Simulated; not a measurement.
# The complex V_Zn-H2 in ZnSe (F-43m) at charge 0, part 2 of 2

How does the lattice of ZnSe (F-43m) respond to V_Zn-H2 at charge 0, and which states lie at the filling edge? The model is a cell of 64 host atoms with 1 Zn taken out and 2 H put in.

Plane-wave PAW DFT, r2SCAN; relaxation and single points of a defect supercell.

So far. Step 2 (Geometry, r2SCAN): Neighbours of the added atoms: H64: Se8 1.47, H65 2.21, Se53 2.89 Å; H65: Se31 1.47, H64 2.21, Se46 2.89 Å.

**3. Single point**

Level of this step: plane-wave PAW DFT, r2SCAN; single point of a neutral defect supercell on the structure relaxed with r2SCAN.

The relaxed structure is kept and the sampling changed to a 2×2×2 shifted mesh. This run also reports how far each state near the gap is spread.

The sampling is now a 2×2×2 shifted mesh.

q0.point/input.yaml reads:

```yaml
crystal:
  checkpoint: "../q0.relax_smeared.run"
  host: checkpoint
basis:
  ecutwfc: 500
  xc_grid: 2
hamiltonian:
  xc: r2scan
kpoints:
  mp_grid: { grid: [2, 2, 2], shift: [0.5, 0.5, 0.5] }
scf:
  occupations: { method: fermi_dirac, width: 0.01 }
  max_iter: 100
output:
  forces: true
  eigenvalues: true
  charged_corrections:
    epsilon: 7.35
    static_epsilon: 9.84
    defect_position: [0.5, 0.5, 0.5]
  eigenstates: { localisation: true }
  populations: true
  band_densities: [{ bands: [v1, v1] }, { bands: [c1, c1] }]
  write_density: true
  write_potential: true
  volumetric_format: npy
checkpoint:
  read: "../q0.relax_smeared.run"
  write: "../q0.point.run"
  compress: false
  write_wavefunctions: false
  write_every: 100000
```

On the command line:

```sh
$ dft run input.yaml --threads 4 --pin off --max-ram 14131MiB --backend cpu --events-out ev --progress --plain --runs-dir out
```

Numbers of over 12 decimals in the logs are rounded to 6 here.

The log of the run:

```text
[...]
crystal.checkpoint: the structure is that of <dir>, a `relax` run, at its step 6: its result, under r2scan at a charge of 0 e; 65 atoms read, 0 with a starting moment; crystal.structure_sha256 for this input is
[...]
Crystal: 65 atoms, lattice volume = 1454.462 Å³
Basis set: ecut = 500 eV, 37073 PW (Γ), exchange–correlation on 180×180×180 points (8 copies of the dense FFT grid, shifted against one another)
Bands: 532, of which v1, the nominal top of the filled ones, is band 443 counted from 1 (442 counted from 0)
Symmetry: 1 space group operations
[...]
k-points: 4 of 8 (time reversal used)
[...]
Stability of the state it starts from, as read at its close in the unpolarized treatment: not read negative (Ritz values of 1 − χ₀K, real part plus size of imaginary part, from 1.1 to 1.8, by its mixing steps under no symmetry)
[...]
SCF iter   8: F=-278479.921330 eV  HF=-278479.921330 eV  |F-HF|=8.21e-8  |Δ(HF+E_count)|=   1.73e-8  Δρ=2.31e-6  dr2=4.93e-8  dr2_τ=7.12e-10  ethr=1.13e-11  ⟨swp⟩=8.5  Hψ=15635  notcnv=0
SCF 1 converged in 8 iterations: F = -278479.921330 eV  dr2 = 4.93e-8
[...]
SCF converged after 8 iterations
Free energy (F): -278479.921330 eV
[...]
Internal energy: -278479.921330 eV  (E = F + TS)
E sigma→0 (E₀):  -278479.921330 eV
Fermi energy:    7.736681 eV
[...]
--- Forces (eV/Å), atoms counted from 1 ---
  atom   1  Zn     0.00002982     0.00019399     0.00025764
  atom   2  Zn     0.00637556     0.00145574    -0.00018029
  [... 5 atoms left out ...]
  atom   8  Se    -0.03713418    -0.02182485     0.02327919
  [... 22 atoms left out ...]
  atom  31  Se    -0.03749370     0.02233176    -0.02290260
  [... 12 atoms left out ...]
  atom  44  Zn     0.00147238    -0.00779943     0.00592901
  [... 1 atom left out ...]
  atom  46  Se    -0.00378149    -0.02521649    -0.02556144
  [... 4 atoms left out ...]
  atom  51  Zn     0.00120464    -0.00534211     0.00767280
  [... 1 atom left out ...]
  atom  53  Se    -0.00324822     0.02488234     0.02507247
  [... 4 atoms left out ...]
  atom  58  Zn     0.00145596     0.00550393    -0.00802880
  atom  59  Zn     0.00127648     0.00745188    -0.00558383
  [... 4 atoms left out ...]
  atom  64  H      0.05806257     0.05353519    -0.05295853
  atom  65  H      0.05811732    -0.05330515     0.05296947
  max |Σ_I F_I| component: 7.93e-4 eV/Å
--- Band table (eV) ---
[...]
[... further k-points left out ...]
--- Löwdin populations: 65 sites ---
  site symbol       q [e]
     0     Zn     10.7288
     1     Zn     10.7292
  [... 5 atoms left out ...]
     7     Se     16.6139
  [... 22 atoms left out ...]
    30     Se     16.6139
  [... 12 atoms left out ...]
    43     Zn     10.7345
  [... 1 atom left out ...]
    45     Se     17.0532
  [... 4 atoms left out ...]
    50     Zn     10.7345
  [... 1 atom left out ...]
    52     Se     17.0532
  [... 4 atoms left out ...]
    57     Zn     10.7345
    58     Zn     10.7345
  [... 4 atoms left out ...]
    63      H      0.8731
    64      H      0.8731
  spilling = 0.006641 (of n_electrons = 886.000000)
--- Band densities, each state counted as filled ---
  window                                       electrons  max residual (eV)  cut levels
  bands: [v1, v1]                               2.000000             1.2e-9           0
  bands: [c1, c1]                               2.000000             1.0e-4           0
```

The job ended after 13 min (4 threads of Arm Neoverse V1, shared host; peak memory 9.4 GiB; 50 min of CPU time).

Under r2SCAN at a 2×2×2 shifted mesh the largest force component on this structure is 0.06 eV/Å.

States next to the filling edge at the first k-point, on the run's own zero (eigenstates.tsv). The participation number counts the atoms that a state is spread over, of 65; bands count from 0.

```csv
spin,band,energy (eV),occupation,participation,largest share on,share
both,437,5.702,2.00,38.6,Se13,0.05
both,438,5.800,2.00,41.0,Se63,0.06
both,439,5.848,2.00,42.5,Se40,0.04
both,440,5.977,2.00,30.5,Se46,0.09
both,441,6.188,2.00,47.3,Se40,0.03
both,442,6.310,2.00,20.9,Se46,0.13
both,443,9.168,0.00,61.6,Zn12,0.02
both,444,9.489,0.00,60.1,Zn9,0.03
both,445,9.978,0.00,56.5,Se31,0.04
both,446,10.045,0.00,58.6,Zn57,0.03
both,447,10.102,0.00,49.8,Se31,0.05
```

Under r2SCAN at the first k-point of a 2×2×2 shifted mesh, the highest filled state is spread over 21 of 65 atoms, and the lowest empty one, 2.86 eV above it, is spread over 62 of 65 atoms.

Löwdin populations of the atoms near the centre, and their excess over far atoms of the same element, which can also hold differences between inequivalent host sites (the log counts sites from 0):

```csv
atom,distance from the centre (Å),electrons,excess
H64,1.24,0.873,-
H65,1.25,0.873,-
Se46,2.30,17.053,-0.033
Se53,2.30,17.053,-0.033
Se8,2.70,16.614,-0.472
Se31,2.70,16.614,-0.472
Zn44,3.92,10.734,0.005
Zn51,3.92,10.734,0.005
```

Smooth density of the highest filled band in the ac plane at fractional y = 0.500, through the centre, with atoms of Zn within 0.45 Å of it.

Values in units of 1e-2 Å⁻³, 13 rows by 16 columns, each cell a mean:
```
0.3 0.0 0.0 0.0 0.0 0.0 0.0 0.1 0.2 0.0 0.0 0.0 0.0 0.0 0.0 0.2
0.0 0.1 0.0 0.0 0.0 0.1 0.1 0.0 0.0 0.1 0.1 0.0 0.0 0.1 0.1 0.0
0.0 0.0 0.0 0.1 0.2 0.0 0.1 0.0 0.0 0.0 0.0 0.1 0.3 0.1 0.1 0.0
0.0 0.0 0.0 0.2 0.3 0.0 0.0 0.0 0.0 0.0 0.0 0.9 1.1 0.1 0.0 0.0
0.0 0.0 0.0 0.0 0.0 0.0 0.0 0.0 0.2 0.6 0.4 0.1 0.1 0.1 0.1 0.0
0.1 0.1 0.1 0.0 0.0 0.0 0.0 0.0 0.3 0.7 0.5 0.1 0.0 0.0 0.0 0.1
0.7 0.0 0.0 0.0 0.0 0.0 0.0 0.0 0.1 0.2 0.1 0.0 0.0 0.0 0.0 0.4
0.0 0.1 0.1 0.0 0.0 0.0 0.0 0.0 0.3 0.8 0.6 0.1 0.0 0.1 0.1 0.0
0.0 0.0 0.0 0.0 0.0 0.0 0.0 0.0 0.2 0.4 0.2 0.1 0.1 0.1 0.1 0.0
0.0 0.0 0.0 0.3 0.4 0.0 0.0 0.0 0.0 0.0 0.0 0.9 1.3 0.0 0.0 0.0
0.0 0.0 0.0 0.1 0.1 0.1 0.1 0.0 0.0 0.0 0.0 0.0 0.1 0.1 0.1 0.0
0.0 0.1 0.1 0.0 0.0 0.0 0.1 0.0 0.0 0.1 0.1 0.0 0.0 0.1 0.1 0.0
0.6 0.0 0.0 0.0 0.0 0.0 0.0 0.2 0.5 0.0 0.0 0.0 0.0 0.0 0.0 0.3
```
Columns run along a (11.3 Å), rows up along c (11.3 Å). Atoms in or near the plane, at fractional coordinates: Zn at (0.00, 0.00), Zn at (0.25, 0.24), Zn at (0.00, 0.50), Zn at (0.25, 0.76), Zn at (0.50, 0.00), Zn at (0.75, 0.26), Zn at (0.75, 0.74).

Smooth density of the lowest empty band in the ac plane at fractional y = 0.500, through the centre, with atoms of Zn within 0.45 Å of it.

Values in units of 1e-3 Å⁻³, 13 rows by 16 columns, each cell a mean:
```
1.7 1.7 0.5 0.4 0.3 0.3 1.4 2.7 2.4 2.6 0.9 0.5 0.4 0.4 1.2 1.8
1.0 0.6 0.6 1.3 1.3 0.5 0.5 1.2 1.5 0.8 0.6 1.1 1.2 0.6 0.5 0.8
0.4 0.6 2.0 2.3 2.2 2.2 0.6 0.4 0.4 0.5 1.3 2.2 2.6 1.9 0.5 0.3
0.4 0.7 2.3 2.9 2.0 2.7 0.8 0.4 0.4 0.6 1.6 1.5 1.0 2.0 0.6 0.3
1.0 0.6 0.7 1.8 2.1 1.0 0.4 0.5 0.5 0.6 0.8 1.4 1.5 0.7 0.4 0.7
3.2 2.1 0.6 0.5 0.5 0.4 0.6 1.1 0.9 0.5 0.4 0.4 0.4 0.4 1.2 2.7
0.7 3.5 1.0 0.4 0.4 0.4 0.8 1.4 0.9 0.4 0.3 0.3 0.3 0.5 2.0 1.8
3.0 1.6 0.6 0.5 0.6 0.4 0.5 1.0 0.8 0.6 0.5 0.5 0.5 0.4 0.9 2.3
0.7 0.6 1.0 2.5 2.8 1.4 0.5 0.4 0.5 0.6 1.0 1.8 1.8 0.9 0.4 0.5
0.4 0.7 2.5 2.2 1.1 2.9 0.9 0.4 0.4 0.6 1.7 1.3 0.9 2.2 0.6 0.3
0.4 0.6 1.6 2.5 2.7 1.7 0.5 0.5 0.5 0.5 1.0 2.3 2.8 1.6 0.5 0.3
1.4 0.7 0.5 0.9 0.9 0.4 0.6 1.7 2.1 1.1 0.6 0.8 0.8 0.5 0.6 1.2
1.1 1.9 0.6 0.3 0.3 0.4 1.6 2.3 1.4 3.0 1.0 0.5 0.4 0.5 1.4 1.5
```
Columns run along a (11.3 Å), rows up along c (11.3 Å). Atoms in or near the plane, at fractional coordinates: Zn at (0.00, 0.00), Zn at (0.25, 0.24), Zn at (0.00, 0.50), Zn at (0.25, 0.76), Zn at (0.50, 0.00), Zn at (0.75, 0.26), Zn at (0.75, 0.74).

Valence density in the ac plane at fractional y = 0.500, through the centre, with atoms of Zn within 0.45 Å of it. It is the smooth field of the valence electrons, not physical close to the nuclei.

Values in e/Å³, 13 rows by 16 columns, each cell a mean:
```
 4  0  0  0  0  0  0  2  5  0  0  0  0  0  0  3
 0  0  0  0  0  0  0  0  0  0  0  0  0  0  0  0
 0  0  0  4  6  0  0  0  0  0  0  2  3  0  0  0
 0  0  0  5  7  0  0  0  0  0  0  7 10  0  0  0
 0  0  0  0  0  0  0  0  0  0  0  0  0  0  0  0
 1  0  0  0  0  0  0  0  0  0  0  0  0  0  0  1
12  0  0  0  0  0  0  0  0  0  0  0  0  0  0  7
 1  0  0  0  0  0  0  0  0  0  0  0  0  0  0  0
 0  0  0  0  0  0  0  0  0  0  0  1  1  0  0  0
 0  0  0  7 10  0  0  0  0  0  0  8 11  0  0  0
 0  0  0  2  2  0  0  0  0  0  0  1  1  0  0  0
 0  0  0  0  0  0  0  0  0  0  0  0  0  0  0  0
 9  0  0  0  0  0  0  5 10  0  0  0  0  0  0  6
```
Columns run along a (11.3 Å), rows up along c (11.3 Å). Atoms in or near the plane, at fractional coordinates: Zn at (0.00, 0.00), Zn at (0.25, 0.24), Zn at (0.00, 0.50), Zn at (0.25, 0.76), Zn at (0.50, 0.00), Zn at (0.75, 0.26), Zn at (0.75, 0.74).

From the caveats of place-levels on the r2SCAN run of this state at a 2×2×2 shifted mesh, each cut to its opening words:

- charge 0: its displacements don't fall off away from the defect: farther atoms stand 0.023 Å off the host's places

**4. Summary of results**

```yaml
charge: 0
total_moment: none, the run has no spin polarisation
energy_gained_in_the_first_finished_relaxation_of_this_state_as_set_up: 1.19 eV, from the start as set up
largest_displacement_from_the_places_given_at_the_start: 0.32 Å
atoms_nearest_to_the_centre: H 1.24, H 1.25, Se 2.30, Se 2.30, Se 2.70, Se 2.70 Å
highest_filled_state_at_the_first_k_point: spread over 21 of 65 atoms
lowest_empty_state_at_the_first_k_point: 2.86 eV above it, spread over 62 of 65 atoms
```

**Reading.** At charge 0 the cell relaxes by 1.19 eV from its start (a figure that depends in part on that start) in its first finished relaxation; after the last one (r2SCAN) atoms stand up to 0.32 Å from the places given at the start; at the first k-point the highest filled state is spread over 21 of 65 atoms and the lowest empty one lies 2.86 eV above it. place-levels (r2SCAN) holds charge 0 at 0 μB. The energy fell by 1.195 eV from the randomly displaced start; against the sites as typed, H64 ends farthest off, by 0.32 Å, once the mean shift is taken out. Keep in mind: r2SCAN makes the gap too small and tends to spread out bound carriers.

[Logs are printed without paths, hosts, clocks, repeated set-up lines and the standing remarks that a program may print on its own settings, such as how far it seeks lower states.]

[Hosts, paths, dates, database ids (printed as entryN), source tags and the programs' standing remarks are cut or masked in the printed files.]

[A defect's name tells the site on which it was built; relaxed atoms can leave that site.]

[For some hosts the program warned that the k-mesh of the response run may be too coarse for force constants and the static dielectric constant; such warnings are not shown here.]
